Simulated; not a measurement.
**Na2WO4 (Fd-3m): H_i (bond centre, by O), q = −1**

One charge state (−1) of a hydrogen interstitial in Na2WO4 (Fd-3m), run in a cell of 56 host atoms with 1 H put in.

Method: plane-wave PAW DFT, PBEsol and r2SCAN; relaxation and single points of a defect supercell at fixed charge in a uniform background.

Most raw output is cut from this account.

**1. The starting structure**

The cell holds 57 atoms: 16 Na, 8 W, 32 O and 1 H. Cell: a = 9.109 Å, b = 9.109 Å, c = 9.109 Å, α = 90.0°, β = 90.0°, γ = 90.0°. It derives from Na2WO4 (space group Fd-3m). Nearest the centre at fractional (0.443, 0.443, 0.443): H57 at 0.00 Å, O53 at 0.89 Å, W24 at 0.90 Å, O52 at 2.25 Å, O47 at 2.25 Å, O42 at 2.25 Å, Na9 at 3.03 Å, Na1 at 3.03 Å. The cell carries charge −1.

The host's dielectric constants go in as inputs: 2.87 for the electrons alone, 6.09 with the ions, from a response run on this crystal (DFPT, PBEsol) at that run's own cell.

The cell's shortest repeat is 9.1 Å.

**2. Relaxing the atoms, PBEsol**

Each atom starts 0.05 Å or so off its site in a random direction: a symmetric start keeps its symmetry, and would miss off-centre moves and Jahn–Teller distortions. Forces are taken at one point at (¼, ¼, ¼). The cell holds 1 electron more than the neutral one, with a uniform background that keeps it neutral on the whole.

Contents of qm1.relax/input.yaml:

```yaml
crystal:
  lattice:
    - [9.1091061, 0.0, 0.0]
    - [0.0, 9.1091061, 0.0]
    - [0.0, 0.0, 9.1091061]
  atoms:
    - { symbol: Na, position: [0.125, 0.375, 0.375] }
    - { symbol: Na, position: [0.125, 0.875, 0.875] }
    - { symbol: Na, position: [0.625, 0.375, 0.875] }
    - { symbol: Na, position: [0.625, 0.875, 0.375] }
    - { symbol: Na, position: [0.375, 0.125, 0.375] }
    - { symbol: Na, position: [0.375, 0.625, 0.875] }
    - { symbol: Na, position: [0.875, 0.125, 0.875] }
    - { symbol: Na, position: [0.875, 0.625, 0.375] }
    - { symbol: Na, position: [0.375, 0.375, 0.125] }
    - { symbol: Na, position: [0.375, 0.875, 0.625] }
    - { symbol: Na, position: [0.875, 0.375, 0.625] }
    - { symbol: Na, position: [0.875, 0.875, 0.125] }
    - { symbol: Na, position: [0.125, 0.125, 0.125] }
    - { symbol: Na, position: [0.125, 0.625, 0.625] }
    - { symbol: Na, position: [0.625, 0.125, 0.625] }
    - { symbol: Na, position: [0.625, 0.625, 0.125] }
    - { symbol: W, position: [0.25, 0.25, 0.75] }
    - { symbol: W, position: [0.25, 0.75, 0.25] }
    - { symbol: W, position: [0.75, 0.25, 0.25] }
    - { symbol: W, position: [0.75, 0.75, 0.75] }
    - { symbol: W, position: [0.0, 0.0, 0.5] }
    - { symbol: W, position: [0.0, 0.5, 0.0] }
    - { symbol: W, position: [0.5, 0.0, 0.0] }
    - { symbol: W, position: [0.5, 0.5, 0.5] }
    - { symbol: O, position: [0.36328797, 0.13671203, 0.63671203] }
    - { symbol: O, position: [0.36328797, 0.63671203, 0.13671203] }
    - { symbol: O, position: [0.86328797, 0.13671203, 0.13671203] }
    - { symbol: O, position: [0.86328797, 0.63671203, 0.63671203] }
    - { symbol: O, position: [0.13671203, 0.36328797, 0.63671203] }
    - { symbol: O, position: [0.13671203, 0.86328797, 0.13671203] }
    - { symbol: O, position: [0.63671203, 0.36328797, 0.13671203] }
    - { symbol: O, position: [0.63671203, 0.86328797, 0.63671203] }
    - { symbol: O, position: [0.13671203, 0.13671203, 0.86328797] }
    - { symbol: O, position: [0.13671203, 0.63671203, 0.36328797] }
    - { symbol: O, position: [0.63671203, 0.13671203, 0.36328797] }
    - { symbol: O, position: [0.63671203, 0.63671203, 0.86328797] }
    - { symbol: O, position: [0.36328797, 0.36328797, 0.86328797] }
    - { symbol: O, position: [0.36328797, 0.86328797, 0.36328797] }
    - { symbol: O, position: [0.86328797, 0.36328797, 0.36328797] }
    - { symbol: O, position: [0.86328797, 0.86328797, 0.86328797] }
    - { symbol: O, position: [0.38671203, 0.11328797, 0.11328797] }
    - { symbol: O, position: [0.38671203, 0.61328797, 0.61328797] }
    - { symbol: O, position: [0.88671203, 0.11328797, 0.61328797] }
    - { symbol: O, position: [0.88671203, 0.61328797, 0.11328797] }
    - { symbol: O, position: [0.11328797, 0.38671203, 0.11328797] }
    - { symbol: O, position: [0.11328797, 0.88671203, 0.61328797] }
    - { symbol: O, position: [0.61328797, 0.38671203, 0.61328797] }
    - { symbol: O, position: [0.61328797, 0.88671203, 0.11328797] }
    - { symbol: O, position: [0.11328797, 0.11328797, 0.38671203] }
    - { symbol: O, position: [0.11328797, 0.61328797, 0.88671203] }
    - { symbol: O, position: [0.61328797, 0.11328797, 0.88671203] }
    - { symbol: O, position: [0.61328797, 0.61328797, 0.38671203] }
    - { symbol: O, position: [0.38671203, 0.38671203, 0.38671203] }
    - { symbol: O, position: [0.38671203, 0.88671203, 0.88671203] }
    - { symbol: O, position: [0.88671203, 0.38671203, 0.88671203] }
    - { symbol: O, position: [0.88671203, 0.88671203, 0.38671203] }
    - { symbol: H, position: [0.442943, 0.442943, 0.442943] }
  host:
    repeats: [1, 1, 1]
    atoms:
      - { symbol: Na, position: [0.125, 0.375, 0.375] }
      - { symbol: Na, position: [0.125, 0.875, 0.875] }
      # ... 54 more atoms of the perfect host
total_charge: -1
basis:
  ecutwfc: 420
  xc_grid: 2
hamiltonian:
  xc: pbesol
kpoints:
  mp_grid: { grid: [1, 1, 1], shift: [0.25, 0.25, 0.25] }
scf:
  occupations: { method: fixed }
  max_iter: 100
output:
  forces: true
  charged_corrections:
    epsilon: 2.87
    static_epsilon: 6.09
    defect_position: [0.442943, 0.442943, 0.442943]
relax:
  f_tol: 0.02
  max_steps: 80
  random_displacement: { amplitude: 0.05, seed: 2721 }
checkpoint:
  write: "../qm1.relax.run"
  compress: false
  write_wavefunctions: true
  write_every: 100000
```

Command:

```bash
> dft run input.yaml --threads 4 --pin off --max-ram 7536MiB --backend cpu --events-out ev --progress --plain --runs-dir out
```

It took 91 s on 4 threads of Arm Neoverse V2, shared host; peak memory 1.5 GiB; 5.7 min of CPU time.

Relaxation path:

| step | energy less that of the first step (eV) | largest force component (eV/Å) |
| --- | --- | --- |
| 1 | 0.0000 | 58.6399 |
| 2 | -17.2143 | 13.1186 |
| 3 | -21.9082 | 6.9755 |
| 4 | -23.9936 | 2.6120 |
| 5 | -24.7746 | 1.0589 |
| 6 | -24.9280 | 1.0365 |
| 7 | -24.9857 | 0.6836 |
| 8 | -24.9883 | 0.4553 |
| 9 | -25.0192 | 0.0504 |
| 10 | -25.0192 | 0.0503 |
| 11 | -25.0205 | 0.0057 |

The atoms that moved most (Å, from the sites as typed, ahead of the random displacement):

| atom | dx | dy | dz | length |
| --- | --- | --- | --- | --- |
| W24 | 0.493 | 0.493 | 0.493 | 0.854 |
| O53 | -0.358 | -0.358 | -0.357 | 0.620 |
| H57 | -0.302 | -0.310 | -0.307 | 0.531 |
| O47 | 0.132 | 0.018 | 0.132 | 0.188 |
| O52 | 0.132 | 0.132 | 0.018 | 0.188 |
| O42 | 0.017 | 0.132 | 0.132 | 0.187 |
| O28 | 0.111 | 0.020 | 0.020 | 0.114 |
| O32 | 0.021 | 0.110 | 0.020 | 0.114 |

The largest force component ends at 0.0057 eV/Å, within the tolerance of 0.02 eV/Å. The energy fell by 25.02 eV, counted from the randomly displaced start.

Neighbours of H57 at the end:

| atom | distance (Å) |
| --- | --- |
| O53 | 0.976 |
| W24 | 2.285 |
| Na5 | 2.704 |
| Na9 | 2.705 |
| Na1 | 2.710 |
| O47 | 2.818 |
| O52 | 2.820 |
| O42 | 2.824 |

**3. Single point**

The relaxed structure is kept and the sampling changed to a 2×2×2 shifted mesh. This run also reports how far each state near the gap is spread.

The sampling is now a 2×2×2 shifted mesh.

Contents of qm1.point/input.yaml:

```yaml
crystal:
  checkpoint: "../qm1.relax.run"
  host: checkpoint
total_charge: -1
basis:
  ecutwfc: 420
  xc_grid: 2
hamiltonian:
  xc: pbesol
kpoints:
  mp_grid: { grid: [2, 2, 2], shift: [0.5, 0.5, 0.5] }
scf:
  occupations: { method: fermi_dirac, width: 0.01 }
  max_iter: 100
output:
  forces: true
  eigenvalues: true
  charged_corrections:
    epsilon: 2.87
    static_epsilon: 6.09
    defect_position: [0.442943, 0.442943, 0.442943]
  eigenstates: { localisation: true }
  populations: true
  band_densities: [{ bands: [v1, v1] }, { bands: [c1, c1] }]
  write_density: true
  write_potential: true
  volumetric_format: npy
checkpoint:
  read: "../qm1.relax.run"
  write: "../qm1.point.run"
  compress: false
  write_wavefunctions: false
  write_every: 100000
```

The job ended after 50 s (4 threads; peak memory 3.9 GiB; 3.2 min of CPU time).

Under PBEsol at a 2×2×2 shifted mesh the largest force component on this structure is 0.02 eV/Å.

States next to the filling edge at the first k-point, on the run's own zero (eigenstates.tsv). The participation number counts the atoms that a state is spread over, of 57; bands count from 0.

| spin | band | energy (eV) | occupation | participation | largest share on | share |
| --- | --- | --- | --- | --- | --- | --- |
| both | 219 | 4.282 | 2.00 | 12.3 | O36 | 0.15 |
| both | 220 | 4.411 | 2.00 | 4.7 | O40 | 0.39 |
| both | 221 | 4.411 | 2.00 | 4.7 | O40 | 0.39 |
| both | 222 | 6.068 | 2.00 | 1.7 | O53 | 0.77 |
| both | 223 | 6.068 | 2.00 | 1.7 | O53 | 0.77 |
| both | 224 | 6.792 | 2.00 | 4.3 | W24 | 0.45 |
| both | 225 | 9.012 | 0.00 | 2.8 | W24 | 0.56 |
| both | 226 | 9.012 | 0.00 | 2.8 | W24 | 0.56 |
| both | 227 | 9.546 | 0.00 | 13.3 | W20 | 0.19 |
| both | 228 | 9.546 | 0.00 | 13.3 | W20 | 0.19 |
| both | 229 | 9.561 | 0.00 | 13.8 | W19 | 0.14 |

Under PBEsol at the first k-point of a 2×2×2 shifted mesh, the highest filled state is spread over 4 of 57 atoms, and the lowest empty one, 2.22 eV above it, is spread over 3 of 57 atoms.

Löwdin populations of the atoms near the centre, and their excess over far atoms of the same element, which can also hold differences between inequivalent host sites (the log counts sites from 0):

| atom | distance from the centre (Å) | electrons | excess |
| --- | --- | --- | --- |
| H57 | 0.53 | 0.709 | - |
| O53 | 1.51 | 7.022 | 0.272 |
| W24 | 1.75 | 12.843 | 0.538 |
| O42 | 2.43 | 6.734 | -0.017 |
| O47 | 2.43 | 6.734 | -0.017 |
| O52 | 2.43 | 6.734 | -0.017 |
| Na1 | 3.11 | 8.272 | 0.002 |
| Na9 | 3.11 | 8.272 | 0.002 |

Smooth density of the highest filled band in the ac plane at fractional y = 0.443, through the centre, with atoms of H within 0.45 Å of it.

Ten steps, logarithmic in the rise over the least value, from '_' (0.00 Å⁻³) to '@' (0.19 Å⁻³), each cell a mean:
```
____________________________________________________
____________________________________________________
______________________________________________..____
____________________________________________________
____________________________________________________
__________________________________..________________
______________________________....::....____________
______________________..________::--::..____________
__________________..::::::......::--::..____________
________________..::==++++==::::........____________
________________..--++##%%%%**::..__________________
________________..--++%%@@@@%%++..__________________
__________________::++##%%@@%%**--..________________
__________________..::++######++--..________________
________________::--::::==++++==::..________________
________________..----....----::..__________________
__________________....____......____________________
____________________________________________________
____________________________________________________
____________________________________________________
____________________________________________________
____________________________________________________
____________________________________________________
____________________________________________________
```
Columns run along a (9.1 Å), rows up along c (9.1 Å). Atoms in or near the plane, at fractional coordinates: H at (0.41, 0.41).

Smooth density of the lowest empty band in the ac plane at fractional y = 0.443, through the centre, with atoms of H within 0.45 Å of it.

Ten steps, logarithmic in the rise over the least value, from '_' (0.00 Å⁻³) to '@' (0.14 Å⁻³), each cell a mean:
```
..________________________________________________..
__________________________________________________..
____________________________________________________
____________________________________________________
______________________________..........____________
____________________________..::------::..__________
____________________________..--++++==--::..________
__________________....::::..__--####**==::..________
__________________..--==++++----##%%**--..__________
__________________::==**##%%##==--==--::..__________
__________________::==**##@@@@%%==__....____________
__________________..--==++%%@@@@##--________________
____________________....::**%%%%##==..______________
________________________::++**##++--..______________
________________________..--======::..______________
__________________________..::::::..________________
________________________________..__________________
____________________________________________________
____________________________________________________
____________________________________________________
____________________________________________________
____________________________________________________
____________________________________________________
__________________________________________________..
```
Columns run along a (9.1 Å), rows up along c (9.1 Å). Atoms in or near the plane, at fractional coordinates: H at (0.41, 0.41).

Valence density in the ac plane at fractional y = 0.443, through the centre, with atoms of H within 0.45 Å of it. It is the smooth field of the valence electrons, not physical close to the nuclei.

Ten steps, logarithmic in the rise over the least value, from '_' (0.0 e/Å³) to '@' (3.8 e/Å³), each cell a mean:
```
@@%%**--::..__..::::::..______..::::..__::==++**%%@@
##**==::..__..::==++==--::__::==**++::..--++##%%%%%%
++--::......::--++****++::..--**%%##--::--**%%@@%%**
--::........::--++##**++::..::++**++::..--++##%%##++
..............--==++++--::__..::--::..__::--++++==--
__....::::....::::----::..__..::::::..____..::::::..
__::--====--::..............--==++==--..__..::::..__
..--++****==::..______....--++######++::..::++++==..
..--++##**++--..______..::==**%%@@%%**--::==##%%++::
..--++**++==::______..::--++**%%@@%%++--::--**##++::
__..------::..______..::--++********==::....----::__
____......________..::--==++++++==--::..____....____
____......____....::--========--::....__..::--::..__
__::==++--....::--==++++==--::::....__..::==++++--..
..--**##++::::--==++**++--::....______::==**##**==::
..--**##++::::==++++++==::..________..::==++##**==::
__..----::..::--==++==--..__________....--==++==--..
____......__..::----::..______..::::....::::--::..__
..::----::..__....::::..____..--====--::........____
--==****==::....::====::__..--++****==--............
++**%%%%**==....==####==....--++##**++--........::--
**##%%%%##==::..==##**==....--++**++==::......::==++
%%%%%%##++--..__::==--::____..--==--::..__..::==**%%
@@@@##++--::____......________........__..::--++%%@@
```
Columns run along a (9.1 Å), rows up along c (9.1 Å). Atoms in or near the plane, at fractional coordinates: H at (0.41, 0.41).

(Continued in part 2 of 2.)

[Logs are printed without paths, hosts, clocks, repeated set-up lines and the standing remarks that a program may print on its own settings, such as how far it seeks lower states.]

[Hosts, paths, dates, database ids (printed as entryN), source tags and the programs' standing remarks are cut or masked in the printed files.]

[A defect's name tells the site on which it was built; relaxed atoms can leave that site.]

[For some hosts the program warned that the k-mesh of the response run may be too coarse for force constants and the static dielectric constant; such warnings are not shown here.]
